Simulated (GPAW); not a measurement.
# Energy-loss spectra of MgTe at finite momentum

What would EELS show for MgTe at finite q?

Method: DFT, LDA, plane-wave PAW (GPAW data sets), scalar-relativistic, RPA, finite momentum transfer, in GPAW 26.7.0.

## 1. The structure

The structure is hexagonal, space group P6_3mc (No. 186). The conventional cell has a = 4.520 Å, b = 4.520 Å, c = 7.330 Å, α = 90.00°, β = 90.00°, γ = 120.00°. Te has 4 Mg at 2.74 to 2.82 Å nearest. Mg has 4 Te at 2.74 to 2.82 Å nearest. Farther neighbours and most contacts between anions are not listed.

Coordinates:

```
Te Mg
1.0
     4.52000    0.00000    0.00000
    -2.26000    3.91443    0.00000
     0.00000    0.00000    7.33000
Te Mg
2 2
Cartesian
  2.2600 1.3048 6.4870
  0.0000 2.6096 2.8220
  2.2600 1.3048 3.6650
  0.0000 2.6096 0.0000
```

## 2. Ground state

First the ground state: is it a metal or has it a gap?

This step: DFT, LDA, plane-wave PAW (GPAW data sets), scalar-relativistic, ground state (GPAW 26.7.0).

Contents of gs.py:

```python
from ase import Atoms
from ase.dft.bandgap import bandgap
from gpaw import GPAW, PW, FermiDirac

atoms = Atoms(['Te', 'Te', 'Mg', 'Mg'],
              cell=[[4.519999999997, 0.000000000000, 0.000000000000],
                    [-2.259999999998, 3.914434825103, 0.000000000000],
                    [0.000000000000, 0.000000000000, 7.330000000000]],
              scaled_positions=[[0.666666666667, 0.333333333333, 0.885000000000],
                                [0.333333333333, 0.666666666667, 0.385000000000],
                                [0.666666666667, 0.333333333333, 0.500000000000],
                                [0.333333333333, 0.666666666667, 0.000000000000]],
              pbc=[True, True, True])
atoms.calc = GPAW(mode=PW(400), xc='LDA', kpts={'size': (6, 6, 3), 'gamma': True},
                  occupations=FermiDirac(0.05), maxiter=150, txt='gs.txt')
print('energy (eV)', atoms.get_potential_energy())
print('Fermi level (eV)', atoms.calc.get_fermi_level())
print('valence electrons', atoms.calc.get_number_of_electrons())
print('gap (eV)', bandgap(atoms.calc, output=None)[0])
print('direct gap (eV)', bandgap(atoms.calc, direct=True, output=None)[0])
atoms.calc.write('gs.gpw')
```

Run with:

```bash
OMP_NUM_THREADS=1 python gs.py
```

Numbers of over 12 decimals in the logs are rounded to 6 here.

Log:

```text
__  _  _
 | _ |_)|_||  |
 |__||  | ||/\| - 26.7.0

Versions:
  Python: 3.12.14
  ASE:    3.29.0
  Numpy:  2.5.5
  Scipy:  1.18.1
  Libxc:  7.0.0

Input parameters:
  mode=PW(ecut=400.0),
  kpts=MonkhorstPack(size=(6, 6, 3), gamma=True),
  maxiter=150,
  occupations=Occupations(name='fermi-dirac', width=0.05, fixmagmom=False),
  xc=XC(name='LDA')

Diagonalizing LCAO Hamiltonian
Converting LCAO to pw mode

            Te
[...]
|          8 |        -8.280 |     2.000 |
|          9 |        -7.631 |     2.000 |
[...]
|         22 |         8.378 |     0.000 |
|         23 |         9.463 |     0.000 |

Gap: 2.329 eV
Transition (v -> c):
  (s=0, k=0, n=15, [0.00, 0.00, 0.00]) -> (s=0, k=0, n=16, [0.00, 0.00, 0.00])
No difference between direct/indirect transitions

--- standard output ---
energy (eV) -14.774439
Fermi level (eV) 3.224473
valence electrons 32.0
gap (eV) 2.329094
direct gap (eV) 2.329094
[key lines of the parts left out:]
Converged in 8 steps
Free energy:     -14.774439
dipole moment: (-0.000061, -0.000115, -4.194141)  # |e|*Ang
```

Run time: 17 s. Hardware: 1 thread of Arm Neoverse V1, shared host; peak memory 0.16 GiB.

Numbers from this step:

| Quantity | Value |
| --- | --- |
| energy | -14.77 eV |
| Fermi energy | 3.224 eV |
| gap on the k-mesh | 2.329 eV |
| direct gap on the mesh | 2.329 eV |
| electrons | 32 |

There is a gap, 2.33 eV on this mesh (points off the mesh can give less).

## 3. Bands for the response

The response needs many more empty bands than the density does.

This step: DFT, LDA, plane-wave PAW (GPAW data sets), scalar-relativistic, bands at fixed density (GPAW 26.7.0).

Contents of nscf.py:

```python
from ase.dft.bandgap import bandgap
from gpaw import GPAW, FermiDirac

calc = GPAW('gs.gpw').fixed_density(kpts={'size': (12, 12, 6), 'gamma': True}, nbands=82, convergence={'bands': 76},
                                    occupations=FermiDirac(0.001), txt='nscf.txt')
print('gap (eV)', bandgap(calc, output=None)[0])
print('direct gap (eV)', bandgap(calc, direct=True, output=None)[0])
print('top band over the Fermi level (eV)', min(calc.get_eigenvalues(kpt=k)[75] for k in range(len(calc.get_ibz_k_points()))) - calc.get_fermi_level())
calc.write('full.gpw', mode='all')
```

Run with:

```bash
OMP_NUM_THREADS=1 python nscf.py
```

Log:

```text
Diagonalizing LCAO Hamiltonian
Converting LCAO to pw mode
convergence criteria:
- Maximum integral of absolute [eigenst]ate change: 4e-08 eV^2 / valence electron
maximum number of iterations: 150

SCF iterations
|iter     |      energy | eigst |  dens |
|iter:   1||             | +3.64 |       |
|iter:   2||             | +2.47 |       |
|iter:   3||             | +1.58 |       |
[...]
|iter:  20||             | -7.02 |       |
|iter:  21||             | -7.38 |       |
|iter:  22||             | -7.64c|       |
SCF steps: 22
  __  _  _
 | _ |_)|_||  |
 |__||  | ||/\| - 26.7.0

Versions:
  Python: 3.12.14
  ASE:    3.29.0
  Numpy:  2.5.5
  Scipy:  1.18.1
  Libxc:  7.0.0

Input parameters:
  mode=PW(ecut=400.0),
  convergence={'bands': 76},
  gpts=array([21, 21, 35]),
  kpts=MonkhorstPack(size=(12, 12, 6), gamma=True),
  maxiter=150,
  nbands=82,
  occupations=Occupations(name='fermi-dirac', width=0.001, fixmagmom=False),
  parallel={},
  xc=XC(name='LDA')

--- standard output ---
gap (eV) 2.329094
direct gap (eV) 2.329094
top band over the Fermi level (eV) 28.501897
```

It took 13 min on 1 thread; peak memory 0.52 GiB.

## 4. Loss at finite momentum

The inverse dielectric function at finite momentum is what electrons and inelastic X-rays measure.

This step: DFT, LDA, plane-wave PAW (GPAW data sets), scalar-relativistic, RPA, finite momentum transfer (GPAW 26.7.0).

Contents of eels.py:

```python
import numpy as np
from gpaw.response.df import DielectricFunction

df = DielectricFunction('full.gpw', frequencies={'type': 'nonlinear', 'domega0': 0.03, 'omega2': 8},
                        ecut=30,
                        eta=0.2,
                        nbands=76,
                        txt='df.txt')
for i, q_c in enumerate([[0.0833333333, 0.0833333333, 0.0000000000], [0.2500000000, 0.2500000000, 0.0000000000], [0.5000000000, 0.5000000000, 0.0000000000]]):
    df.get_eels_spectrum(xc='RPA', q_c=np.array(q_c), filename=f'eels_{i}.csv')
```

Run with:

```bash
OMP_NUM_THREADS=1 python eels.py
```

Log:

```text
Using integrator: PointIntegrator
NonLinearFrequencyDescriptor(from 0.000 to 106.549 eV, 546 points)
Nonperiodic BCs:  [False False False]
Using integrator: PointIntegrator
NonLinearFrequencyDescriptor(from 0.000 to 106.549 eV, 546 points)
Nonperiodic BCs:  [False False False]

Calculating chi0 body with:
    Ground state adapter containing:
    Number of spins: 1
    Number of kpoints: 864
    Number of irreducible kpoints: 100
    Number of completely occupied states: 16
    Number of partially occupied states: 16

    Linear response parametrization:
    q_c: [0.0833333333, 0.0833333333, 0.0]
    Number of frequency points: 546
    Planewave cutoff: 30.0
    Number of bands: 76
    Number of planewaves: 46
    Broadening (eta): 0.2

Integrating chi0 body.

Symmetries of q_c:
    Direct symmetries (Uq -> q): 1
    Indirect symmetries (TUq -> q): 1
In total 2 allowed symmetries.

444 groups of equivalent kpoints. 48.611111% reduction.

Integral kind: spectral function
```

Elapsed: 5.9 min, on 1 thread; peak memory 0.31 GiB.

Read-outs, printed or worked out from the files:

```
centre of weight of the strongest loss peak in the window : 13.70 eV
```

The momentum lies along (0.50, 0.87, 0.00); shown as far as the bands summed reach, 28 eV. The loss function −Im 1/ε(q,E) by energy loss; read off at these points:

| energy loss (eV) | q = 0.23 Å⁻¹ | q = 0.70 Å⁻¹ | q = 1.39 Å⁻¹ |
| --- | --- | --- | --- |
| 0.0 | 0 | 0 | 0 |
| 1.0 | 0.00246 | 0.00200 | 0.00131 |
| 2.0 | 0.00568 | 0.00447 | 0.00301 |
| 3.0 | 0.0164 | 0.00888 | 0.00688 |
| 4.0 | 0.0478 | 0.0335 | 0.0282 |
| 5.0 | 0.118 | 0.100 | 0.0724 |
| 6.0 | 0.171 | 0.174 | 0.103 |
| 7.0 | 0.206 | 0.208 | 0.181 |
| 8.0 | 0.277 | 0.283 | 0.189 |
| 9.0 | 0.374 | 0.391 | 0.230 |
| 10.0 | 0.522 | 0.491 | 0.384 |
| 11.0 | 0.850 | 0.705 | 0.427 |
| 12.0 | 1.80 | 0.816 | 0.371 |
| 13.0 | 1.96 | 0.872 | 0.337 |
| 13.5 | 2.00 | 0.820 | 0.374 |
| 14.0 | 1.90 | 1.13 | 0.422 |
| 15.0 | 1.53 | 1.33 | 0.489 |
| 16.0 | 1.29 | 1.37 | 0.529 |
| 16.5 | 1.21 | 1.45 | 0.550 |
| 17.0 | 1.09 | 1.36 | 0.531 |
| 18.0 | 0.858 | 1.24 | 0.666 |
| 19.0 | 0.722 | 1.08 | 0.669 |
| 20.0 | 0.663 | 0.918 | 0.807 |
| 21.0 | 0.574 | 0.705 | 0.754 |
| 22.0 | 0.511 | 0.555 | 0.862 |
| 23.0 | 0.437 | 0.441 | 0.796 |
| 23.6 | 0.388 | 0.360 | 0.926 |
| 24.0 | 0.343 | 0.329 | 0.836 |
| 25.0 | 0.246 | 0.242 | 0.595 |
| 26.0 | 0.159 | 0.207 | 0.457 |
| 27.0 | 0.161 | 0.166 | 0.401 |
| 28.0 | 0.159 | 0.152 | 0.344 |

The loss function −Im 1/ε(q,E) (q = 0.23 Å⁻¹) has its highest peak at 13.5 eV.

## 5. Outcome

| Item | Value |
| --- | --- |
| centre of weight of the strongest loss peak in the window (loss at finite momentum, q = 0.23 per Å) | 13.7 eV |

At q = 0.23 Å⁻¹ the loss function has distinct maxima near 13.5 eV. Heights and fine structure depend on the k-mesh and the broadening typed. Spin-orbit coupling is left out although heavy atoms are present. The window ends at 28 eV, and stronger loss can lie above it. Excitons are missing, and the LDA gap sets the onset of loss too low as a rule.

[Machine, clock and banner lines and Python warnings are left out of the logs.]

[Logs are printed without paths, hosts, clocks, repeated set-up lines and the standing remarks that a program may print on its own settings, such as how far it seeks lower states.]

[Hosts, paths, dates, database ids (printed as entryN), source tags and the programs' standing remarks are cut or masked in the printed files.]
